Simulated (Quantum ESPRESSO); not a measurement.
# Bands by layer and vacuum level of monolayer T-PtS2, strain -3 %, part 4 of 4

How far below the vacuum do the levels of monolayer T-PtS2, strain -3 % lie, and where along the normal do they sit? Spin–orbit coupling is left out of the bands unless a step names it.

Quantum ESPRESSO 7.5; DFT, PBEsol, plane waves, ultrasoft GBRV pseudopotentials, scalar-relativistic.

So far, gap on the k-mesh (eV): step 2 (relaxing the atoms) 2.06; step 3 (self-consistent run) 1.83.

## Step 5: Bands by layer (continued)

A(k,E), middle over k along the path and E. Zero: valence-band maximum.

Ten even steps from '_' (0.00 eV⁻¹) to '@' (2.07 eV⁻¹), each cell a mean:
```
________________________....________....____________..______
________________________..______________..........__________
____________________________________________________________
____________________________________________________________
________________________::__________________________________
______::..________..::::..::::............------==::::______
--::..____::::::::..__________..______..::________....::::--
..::..........__________________..::::________________......
____________________________________________________________
____________________________________________________________
______::::..::----::..........::::--::______________________
++++::____--::..__......__..........::==--..________----****
__..--::::..__________........________....==--..----::::____
____..++++--..::....____________....____..--++**++::________
==++==..__..::______________________..::::==**######****====
__________________::##########==--::------..______..________
##**++..____..==**++..______..----....______________--++**##
______--==----..__________________....::::::::------::______
____..::::----::__________________::--::::::::________::..__
==------==++++**%%%%@@@@@@@@@@%%%%**++--::::::::::::::::::==
__..::....______........::............::::..__________....__
__________________________________________......::::::______
```
Columns: k along the path (Å⁻¹) from 0 to 2.88; rows upwards: E (eV) from -7.00 to 6.40.

Peaks of A(k,E) at the labelled points: for each region the eleven nearest the zero at most, each over 6 % of that point's highest, and the highest may be left out; weight and spread sum the levels within three half widths or 0.3 eV, so near peaks share levels. Peaks of the spectral function, the first 40 of 67 rows:

| point | weight on | E (eV) | A (1/eV) | weight near the peak | rms spread of levels (eV) |
| --- | --- | --- | --- | --- | --- |
| K | total | -5.58 | 14.51 | 3 | 0.038 |
| K | total | -3.68 | 12.59 | 2 | 0 |
| K | total | -2.58 | 11.2 | 2 | 0.019 |
| K | total | -0.66 | 12.32 | 2 | 0 |
| K | total | 2.22 | 12.57 | 2 | 0 |
| K | top | -5.58 | 0.433 | 0.096 | 0.04 |
| K | top | -3.68 | 1.461 | 0.233 | 0 |
| K | top | -2.6 | 0.544 | 0.087 | 0.008 |
| K | top | -0.66 | 1.137 | 0.185 | 0 |
| K | top | 2.22 | 1.358 | 0.216 | 0 |
| K | middle | -5.58 | 4.158 | 0.779 | 0.034 |
| K | middle | -3.68 | 6.104 | 0.971 | 0 |
| K | middle | -2.56 | 3.984 | 0.639 | 0.01 |
| K | middle | -0.66 | 5.828 | 0.946 | 0 |
| K | middle | 2.22 | 3.845 | 0.612 | 0 |
| Γ | total | -5.78 | 16.81 | 3 | 0.019 |
| Γ | total | -3.1 | 12.46 | 2 | 0 |
| Γ | total | -0.98 | 8.761 | 2 | 0.035 |
| Γ | total | -0.94 | 8.772 | 2 | 0.035 |
| Γ | total | -0.12 | 12.77 | 2 | 0 |
| Γ | total | 3.42 | 12.65 | 2 | 0 |
| Γ | total | 5.42 | 6.559 | 1 | 0 |
| Γ | total | 5.72 | 6.625 | 1 | 0 |
| Γ | total | 6.28 | 12.03 | 2 | 0.011 |
| Γ | top | -5.74 | 0.851 | 0.142 | 0.013 |
| Γ | top | -0.94 | 1.642 | 0.348 | 0.034 |
| Γ | top | -0.12 | 0.767 | 0.119 | 0 |
| Γ | top | 3.42 | 1.061 | 0.168 | 0 |
| Γ | top | 5.42 | 1.741 | 0.268 | 0 |
| Γ | top | 5.72 | 1.459 | 0.22 | 0 |
| Γ | top | 6.28 | 1.82 | 0.295 | 0.01 |
| Γ | middle | -5.78 | 8.51 | 1.485 | 0.018 |
| Γ | middle | -3.1 | 7.3 | 1.173 | 0 |
| Γ | middle | -0.98 | 1.451 | 0.337 | 0.035 |
| Γ | middle | -0.94 | 1.499 | 0.337 | 0.035 |
| Γ | middle | -0.12 | 0.789 | 0.122 | 0 |
| Γ | middle | 3.42 | 3.011 | 0.476 | 0 |
| Γ | middle | 5.72 | 0.951 | 0.147 | 0 |
| Γ | middle | 6.28 | 0.807 | 0.132 | 0.011 |
| M | total | -6.84 | 6.378 | 1 | 0 |

States with weight above 0.08 nearest the zero at K of the zone, within the window kept, -6.8 to 6.7 eV (levels that the program groups as degenerate share a row):

| E (eV) | weight, total | weight, top | weight, middle |
| --- | --- | --- | --- |
| -5.66 | 1.00 | 0.04 | 0.18 |
| -5.58 | 2.00 | 0.06 | 0.60 |
| -3.67 | 2.00 | 0.23 | 0.97 |
| -2.60 | 1.00 | 0.08 | 0.04 |
| -2.56 | 1.00 | 0.00 | 0.59 |
| -0.67 | 2.00 | 0.18 | 0.95 |
| 2.21 | 2.00 | 0.22 | 0.61 |

States with weight above 0.08 nearest the zero at Γ of the zone, within the window kept, -6.8 to 6.7 eV (levels that the program groups as degenerate share a row):

| E (eV) | weight, total | weight, top | weight, middle |
| --- | --- | --- | --- |
| -5.79 | 2.00 | 0.02 | 1.08 |
| -5.75 | 1.00 | 0.12 | 0.41 |
| -3.11 | 2.00 | 0.01 | 1.17 |
| -1.00 | 1.00 | 0.13 | 0.16 |
| -0.93 | 1.00 | 0.21 | 0.18 |
| -0.12 | 2.00 | 0.12 | 0.12 |
| 3.42 | 2.00 | 0.17 | 0.48 |
| 5.42 | 1.00 | 0.27 | 0.04 |
| 5.72 | 1.00 | 0.22 | 0.15 |
| 6.28 | 1.00 | 0.20 | 0.08 |

States with weight above 0.08 nearest the zero at M of the zone, within the window kept, -6.8 to 6.7 eV (levels that the program groups as degenerate share a row):

| E (eV) | weight, total | weight, top | weight, middle |
| --- | --- | --- | --- |
| -5.30 | 1.00 | 0.01 | 0.37 |
| -4.47 | 1.00 | 0.08 | 0.38 |
| -4.17 | 1.00 | 0.09 | 0.13 |
| -2.27 | 1.00 | 0.08 | 0.39 |
| -2.19 | 1.00 | 0.00 | 0.82 |
| -1.90 | 1.00 | 0.05 | 0.14 |
| -1.68 | 1.00 | 0.04 | 0.63 |
| -1.66 | 1.00 | 0.19 | 0.18 |
| 3.14 | 1.00 | 0.11 | 0.34 |
| 3.15 | 1.00 | 0.09 | 0.21 |

## Step 6: Results

```
ionisation potential          : 6.31 eV
electron affinity (Kohn–Sham) : 4.48 eV
```

What this shows: The valence top of monolayer T-PtS2, strain -3 % lies 6.31 eV below the vacuum and the lowest empty level 4.48 eV. The gap on the path is indirect, from a point between Γ and M to a point between K and Γ. The strain counts from the parent's lattice, not from this functional's own. Spin–orbit coupling is left out, which matters for the heavy atoms here. The affinity uses the Kohn–Sham gap, which is too small, so the true affinity is lower and the true ionisation potential usually higher.

Wall times in the study that this comes from, which may hold more runs than are used here (PtS2, 3 atoms, cutoff 544.2 eV), on shared hosts:

| program | run | level | k-mesh | hardware | wall time |
| --- | --- | --- | --- | --- | --- |
| Quantum ESPRESSO's pw.x | relaxation of atoms | PBEsol+D3(BJ) | 6×6×1 | 4 MPI ranks of Arm Neoverse V1 | 54 s |
| Quantum ESPRESSO's pw.x | SCF | PBEsol | 12×12×1 | 4 MPI ranks of Arm Neoverse V1 | 29 s |
| Quantum ESPRESSO's pp.x and average.x | post-processing | PBEsol | 12×12×1 | 1 thread of Arm Neoverse V1 | 1.9 s |
| Quantum ESPRESSO's pw.x | bands at fixed density | PBEsol | – | 4 MPI ranks of Arm Neoverse V1 | 30 s |

Each time is that of one step. Some steps read the files of earlier runs, which need not all be listed here.

[Logs are printed without paths, hosts, clocks, repeated set-up lines and the standing remarks that a program may print on its own settings, such as how far it seeks lower states.]

[Hosts, paths, dates, database ids (printed as entryN), source tags and the programs' standing remarks are cut or masked in the printed files.]

[Maps of the electrostatic potential energy from the unnamed code leave out the sawtooth potential of an applied field or a dipole correction, so their vacuum need not be flat; work functions include it.]
